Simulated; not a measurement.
# Angle-resolved view of trilayer T-PbI2, part 3 of 3

Wanted: the bands by layer, the work function or ionisation potential, and valence spectra of trilayer T-PbI2.

DFT, PBEsol, plane-wave PAW, default files, scalar-relativistic (the session's first sound run).

So far, gap on the k-mesh (eV): step 3 (relaxing the atoms) 2.07.

### 4. Layer-resolved bands, DOS and potential (continued)

From the valence-band maximum. The planar mean, electrostatic potential by z:

```
z (Å)  planar mean, electrostatic potential (eV)
    0                                       6.09
    1                                       6.09
    2                                       6.09
    3                                       6.09
    4                                       6.09
    5                                       6.08
    6                                       5.94
    7                                       3.11
    8                                      0.503
    9                                      -1.71
   10                                      -4.43
   11                                     -0.811
   12                                      0.533
   13                                       4.88
   14                                      0.663
   15                                     -0.720
   16                                      -4.22
   17                                      -2.37
   18                                      0.260
   19                                       2.46
   20                                       3.96
   21                                      0.595
   22                                      -1.09
   23                                      -4.59
   24                                     -0.699
   25                                      0.614
   26                                       5.04
   27                                       6.04
   28                                       6.09
   29                                       6.09
   30                                       6.09
   31                                       6.09
   32                                       6.09
```

Sums over each group's atoms; left-over states aren't shared out by site. Site centres, by row:

```
       group  element  shell  occupied states  centre of occupied part (eV)  centre up to the window's top (eV)
     layer 1        I     5s            1.922                        -11.31                              -10.78
     layer 1        I     5p             5.22                         -1.67                              -1.011
     layer 2       Pb     6s            1.991                         -6.51                              -6.496
     layer 2       Pb     6p             1.65                         -3.61                               1.509
     layer 2       Pb     5d            9.999                        -16.02                              -16.02
     layer 3        I     5s            1.923                        -11.36                              -10.84
     layer 3        I     5p            5.207                        -1.792                              -1.103
      middle       Pb     6s             1.99                        -6.515                              -6.496
      middle       Pb     6p            1.664                        -3.613                               1.502
      middle       Pb     5d            9.999                        -16.02                              -16.02
other layers        I     5s            7.691                        -11.35                              -10.82
other layers        I     5p            20.84                        -1.763                               -1.08
other layers       Pb     6s            1.991                         -6.51                              -6.496
other layers       Pb     6p             1.65                         -3.61                               1.509
other layers       Pb     5d            9.999                        -16.02                              -16.02
```

The spectra weight each projected shell by its atomic cross section (Dirac–Hartree–Slater) and angular factor, for unpolarised light with the analyser at 54.7° from the beam. Broadening, on top of any smearing of the DOS itself: a Gaussian of 0.35 eV and a Lorentzian of 0.05 eV plus 0.05 times the binding energy (full widths), Fermi edge at 300 K. Each atom is damped by exp[−depth/(λ cos θ)], θ = 0° from the normal, λ from the universal curve. Curves are cut 10 eV under the photon energy, above any shell that the free atom's threshold puts out of reach, or at the lower edge of the window: 10.5 eV at 21.2 eV, 18 eV at 40.8 eV, 18 eV at 1486.7 eV, 18 eV at 5414.7 eV and 18 eV at 5950 eV. Dipole terms alone, which is rough above 3 keV; no background, satellites or final-state effects.

How the area divides among the shells (%):

```
shell  21.2 eV  40.8 eV  1486.7 eV  5414.7 eV  5950 eV
 I 5s      0.0      0.4        7.5       11.0     11.6
 I 5p     91.0      4.6       16.0       16.9     17.0
Pb 6s      2.6      0.1        2.0        3.6      3.9
Pb 6p      6.4      0.6        0.9        1.6      1.7
Pb 5d      0.0     94.3       73.6       66.9     65.7
```

Cross sections used, in Mb an electron:

```
shell  21.2 eV  40.8 eV  1486.7 eV  5414.7 eV  5950 eV
 I 5s        -    0.050     9.6e-4     8.5e-5   7.1e-5
 I 5p      1.9     0.19     7.5e-4     4.8e-5   3.8e-5
Pb 6s     0.31    0.029     4.9e-4     5.5e-5   4.6e-5
Pb 6p     0.99     0.16     2.8e-4     3.0e-5   2.4e-5
Pb 5d        -      4.5     0.0037     2.0e-4   1.5e-4
```

Regions along c: top from 22.0 to 28.7 Å, middle from 13.6 to 19.1 Å.

States with weight above 0.08 nearest the zero at K of the zone, within the window kept, -7.0 to 5.8 eV (levels that the program groups as degenerate share a row):

```
E (eV)  weight, total  weight, top  weight, middle
 -2.85           1.00         0.09            0.54
 -2.64           2.00         0.51            0.70
 -2.62           1.00         0.26            0.01
 -2.40           1.00         0.19            0.39
 -1.66           2.00         0.42            0.72
 -1.18           2.00         0.56            0.11
 -0.77           2.00         0.27            0.84
 -0.76           1.00         0.17            0.44
 -0.39           1.00         0.29            0.02
 -0.06           1.00         0.14            0.46
```

States with weight above 0.08 nearest the zero at Γ of the zone, within the window kept, -7.0 to 5.8 eV (levels that the program groups as degenerate share a row):

```
E (eV)  weight, total  weight, top  weight, middle
 -1.31           2.00         0.08            1.18
 -1.23           2.00         0.24            0.37
 -1.10           2.00         0.46            0.59
 -1.04           1.00         0.39            0.12
 -0.99           2.00         0.61            0.73
 -0.92           1.00         0.39            0.13
 -0.87           2.00         0.59            0.14
 -0.81           2.00         0.28            0.79
 -0.29           1.00         0.17            0.27
  0.00           1.00         0.11            0.45
```

States with weight above 0.08 nearest the zero at M of the zone, within the window kept, -7.0 to 5.8 eV (levels that the program groups as degenerate share a row):

```
E (eV)  weight, total  weight, top  weight, middle
 -1.86           1.00         0.26            0.30
 -1.64           1.00         0.18            0.39
 -1.31           1.00         0.27            0.29
 -1.24           1.00         0.18            0.47
 -1.15           1.00         0.28            0.05
 -0.99           1.00         0.27            0.03
 -0.80           1.00         0.13            0.44
 -0.78           1.00         0.28            0.09
 -0.65           1.00         0.14            0.44
 -0.39           1.00         0.14            0.45
```

The largest force component on a free atom is 0.063 eV/Å. The relaxation held a dispersion term that this run leaves out, so the two needn't agree; the term doesn't enter the levels.

### 5. With spin–orbit coupling

This step: DFT, PBEsol, plane-wave PAW, default files, with spin-orbit coupling.

Spin–orbit coupling splits and shifts levels of heavy atoms, so the bands are solved again with spinors.

The input, input.yaml:

```yaml
crystal:
  lattice:
    - [4.5549999999, 0.0, 0.0]
    - [-2.2774999999, 3.9447457141, 0.0]
    - [0.0, 0.0, 32.65181]
  atoms:
    - { symbol: I, position: [0.3333333333, 0.6666666667, 0.7574896754] }
    - { symbol: Pb, position: [0.0, 0.0, 0.7012750448] }
    - { symbol: I, position: [0.6666666667, 0.3333333333, 0.6453205109] }
    - { symbol: I, position: [0.3333333333, 0.6666666667, 0.5558178484] }
    - { symbol: Pb, position: [0.0, 0.0, 0.5] }
    - { symbol: I, position: [0.6666666667, 0.3333333333, 0.4441821516] }
    - { symbol: I, position: [0.3333333333, 0.6666666667, 0.3546794891] }
    - { symbol: Pb, position: [0.0, 0.0, 0.2987249552] }
    - { symbol: I, position: [0.6666666667, 0.3333333333, 0.2425103246] }
kpoints:
  mp_grid: { grid: [6, 6, 1] }
  band_path:
    path:
      - [0.3333333333333, 0.3333333333333, 0.0]
      - [0.0, 0.0, 0.0]
      - [0.5, 0.0, 0.0]
      - [0.3333333333333, 0.3333333333333, 0.0]
    npoints: 20
scf:
  occupations: { method: fermi_dirac, width: 0.02 }
  n_extra_bands: 38
hamiltonian:
  xc: pbesol
  pseudopotentials: { kind: paw_fr }
output:
  forces: true
  write_potential: true
  volumetric_format: []
  fatbands: true
magnetization:
  noncollinear: true
  spin_orbit: true
```

On the command line:

```sh
$ dft run input.yaml --threads 4 --pin off --max-ram 12288MiB --backend cpu --events-out ev --progress --plain --runs-dir out
```

Numbers of over 12 decimals in the logs are rounded to 6 here.

The program printed:

```text
[...]
non-collinear run that drives no moment, with spin-orbit: no starting moment large enough to seed its density (crystal.atoms[].spin), no starting occupations that ask for one, no magnetisation constraint and no magnetic field, so the semilocal B_xc is pinned to zero
Crystal: 9 atoms, lattice volume = 586.698 Å³
Basis set: ecut = 420 eV, 11515 PW (Γ), exchange–correlation on 64×64×450 points (8 copies of the dense FFT grid, shifted against one another)
Bands: 182, of which v1, the nominal top of the filled ones, is band 144 counted from 1 (143 counted from 0)
Symmetry: 12 space group operations + 12 with time reversal
[...]
k-points: 7 of 36
Projection manifold: j_resolved (fully-relativistic pseudo-atomic orbitals)
[...]
SCF iter   1: F=—  HF=-79994.979279 eV  |F-HF|=—  |Δ(HF+E_count)|=         —  Δρ=1.02e-2  dr2=1.43e0  dr2_m=0.00e0 (ungated)  ethr=9.77e-4  |M|=0.00e0 ∫|m|=0.00e0 μB  |m|>n=0.0e0 m-floor=0.0e0 τ_xc=0.0e0  β_m=0.30  ⟨swp⟩=8.4  Hψ=4270  notcnv=0  defer=4
[...]
spin=Noncollinear: Resta preconditioning applied to the charge; magnetization (m_x, m_y, m_z) channels mix plain (no charge-response kernel on spin).
SCF iter   2: F=—  HF=-79994.693690 eV  |F-HF|=—  |Δ(HF+E_count)|=   2.86e-1  Δρ=6.41e-3  dr2=4.19e-1  dr2_m=0.00e0 (ungated)  ethr=9.77e-4  |M|=0.00e0 ∫|m|=0.00e0 μB  |m|>n=0.0e0 m-floor=0.0e0 τ_xc=0.0e0  β_m=0.48  ⟨swp⟩=3.9  Hψ=835  notcnv=0  defer=120
[...]
SCF iter   9: F=-79994.611570 eV  HF=-79994.611569 eV  |F-HF|=5.25e-8  |Δ(HF+E_count)|=   4.94e-7  Δρ=3.20e-6  dr2=7.81e-8  dr2_m=0.00e0 (ungated)  ethr=6.94e-11  |M|=0.00e0 ∫|m|=0.00e0 μB  |m|>n=0.0e0 m-floor=0.0e0 τ_xc=0.0e0  ⟨swp⟩=20.9  Hψ=6414  notcnv=0
SCF 1 converged in 9 iterations: F = -79994.611570 eV  dr2 = 7.81e-8
[...]
SCF converged after 9 iterations
Magnetization: |M| = 0.0000 μB,  M = (+0.0000, +0.0000, +0.0000) μB
Absolute magnetization: 0.0000 μB (∫|m|)
  site 0: m = (+0.0000, +0.0000, +0.0000) μB, |m| = 0.0000 μB  (R = 1.32 Å)
  site 1: m = (+0.0000, +0.0000, +0.0000) μB, |m| = 0.0000 μB  (R = 1.32 Å)
  site 2: m = (+0.0000, +0.0000, +0.0000) μB, |m| = 0.0000 μB  (R = 1.32 Å)
  site 3: m = (+0.0000, +0.0000, +0.0000) μB, |m| = 0.0000 μB  (R = 1.32 Å)
  site 4: m = (+0.0000, +0.0000, +0.0000) μB, |m| = 0.0000 μB  (R = 1.32 Å)
  site 5: m = (+0.0000, +0.0000, +0.0000) μB, |m| = 0.0000 μB  (R = 1.32 Å)
  site 6: m = (+0.0000, +0.0000, +0.0000) μB, |m| = 0.0000 μB  (R = 1.32 Å)
  site 7: m = (+0.0000, +0.0000, +0.0000) μB, |m| = 0.0000 μB  (R = 1.32 Å)
  site 8: m = (+0.0000, +0.0000, +0.0000) μB, |m| = 0.0000 μB  (R = 1.32 Å)
Free energy (F): -79994.611570 eV
[...]
Internal energy: -79994.611570 eV  (E = F + TS)
E sigma→0 (E₀):  -79994.611570 eV
Fermi energy:    1.891780 eV
[...]
--- Forces (eV/Å), atoms counted from 1 ---
  atom   1  I     -0.00000000    -0.00000000     0.07935346
  atom   2  Pb    -0.00000000    -0.00000000     0.05677811
  atom   3  I      0.00000000    -0.00000000     0.00089954
  atom   4  I     -0.00000000     0.00000000     0.01813754
  atom   5  Pb     0.00000000    -0.00000000     0.00000000
  atom   6  I      0.00000000    -0.00000000    -0.01813754
  atom   7  I      0.00000000     0.00000000    -0.00089954
  atom   8  Pb     0.00000000     0.00000000    -0.05677811
  atom   9  I      0.00000000     0.00000000    -0.07935346
  max |Σ_I F_I| component: 1.39e-17 eV/Å
--- Band table (eV; the first three rows and the last of 7) ---
  k-point 0: bands = [... 140 lower, 0.9732, 0.9732, 1.2344, 1.2344, 2.5490, 2.5490, 2.6559, 2.6559, ... 34 higher]
  k-point 1: bands = [... 140 lower, 0.9422, 0.9422, 1.1026, 1.1026, 3.0412, 3.0412, 3.1952, 3.1952, ... 34 higher]
  k-point 2: bands = [... 140 lower, 0.7667, 0.7667, 0.9624, 0.9624, 3.4249, 3.4249, 3.6191, 3.6191, ... 34 higher]
  k-point 6: bands = [... 140 lower, 0.7593, 0.7593, 1.1017, 1.1017, 3.8460, 3.8460, 4.2510, 4.2510, ... 34 higher]
```

Elapsed: 23 min, on 4 threads of Arm Neoverse V1, shared host; peak memory 8.9 GiB.

This step gave:

```
free energy                                                         : -79994.6116 eV
Fermi energy                                                        : 1.892 eV
gap on the k-mesh                                                   : 1.315 eV
gap on the path                                                     : 1.315 eV
least direct gap on the path                                        : 1.315 eV
valence top on path                                                 : 0 eV
ionisation potential, upper face                                    : 5.897 eV
upper vacuum level less the lowest empty level (Kohn–Sham affinity) : 4.582 eV
ionisation potential, lower face                                    : 5.897 eV
```

The electronic bands at the labelled points (eV, zero at the valence-band maximum; v1 is the highest filled band, c1 the lowest empty one):

```
  point     v4     v3     v2     v1    c1    c2    c3    c4
      K  -0.47  -0.47  -0.13  -0.13  2.61  2.61  3.02  3.02
halfway  -0.35  -0.35  -0.32  -0.32  2.40  2.40  2.44  2.44
      Γ  -0.26  -0.26   0.00   0.00  1.31  1.31  1.42  1.42
halfway  -0.38  -0.38  -0.14  -0.14  2.01  2.01  2.24  2.24
      M  -0.66  -0.66  -0.38  -0.38  2.30  2.30  2.48  2.48
halfway  -0.47  -0.47  -0.38  -0.38  2.63  2.63  2.76  2.76
      K  -0.47  -0.47  -0.13  -0.13  2.61  2.61  3.02  3.02
```

The two runs compared:

```
                                                                quantity  this run  base run  difference
                                   ionisation potential, upper face (eV)    5.8967     6.091      -0.194
upper vacuum level less the lowest empty level (Kohn–Sham affinity) (eV)    4.5821    4.0176       0.564
                                                  gap on the k-mesh (eV)    1.3147    2.0733      -0.759
```

The two runs differ clearly in the gap on the k-mesh: 1.31 eV against 2.07 eV.

### 6. Outcome

```yaml
ionisation_potential: 6.09 eV
electron_affinity_kohn_sham: 4.02 eV
```

In words: The valence top of trilayer T-PbI2 lies 6.09 eV below the vacuum and the lowest empty level 4.02 eV without spin–orbit coupling (5.90 and 4.58 eV with it). The gap on the path is direct at Γ; with spin–orbit coupling it is direct at Γ, 1.31 eV. At 21.2 eV the valence spectrum has its highest listed peaks within 10.1 eV at 1.3 eV (I 5p) and 2.2 eV (I 5p). At 1486.7 eV the valence spectrum has its highest listed peaks within 13 eV at 1.2 eV (I 5p), 2.2 eV (I 5p), 7.4 eV (Pb 6s) and 11.6 eV (I 5s), and the deeper Pb 5d line at 16.1 eV is higher still (without the spin–orbit splitting that a measurement shows). The shell named is the one with most of the intensity, cross sections included, not always the one with most states there. With spin-orbit coupling on, the ionisation potential moves from 6.09 to 5.90 eV. Semilocal functionals put filled localised shells such as Pb 5d too near the top of the filled states. The affinity uses the Kohn–Sham gap, which is too small, so the true affinity is lower and the true ionisation potential usually higher.

[Logs are printed without paths, hosts, clocks, repeated set-up lines and the standing remarks that a program may print on its own settings, such as how far it seeks lower states.]

[Hosts, paths, dates, database ids (printed as entryN), source tags and the programs' standing remarks are cut or masked in the printed files.]

[Maps of the electrostatic potential energy from the program leave out the sawtooth potential of an applied field or a dipole correction, so their vacuum need not be flat; work functions include it.]
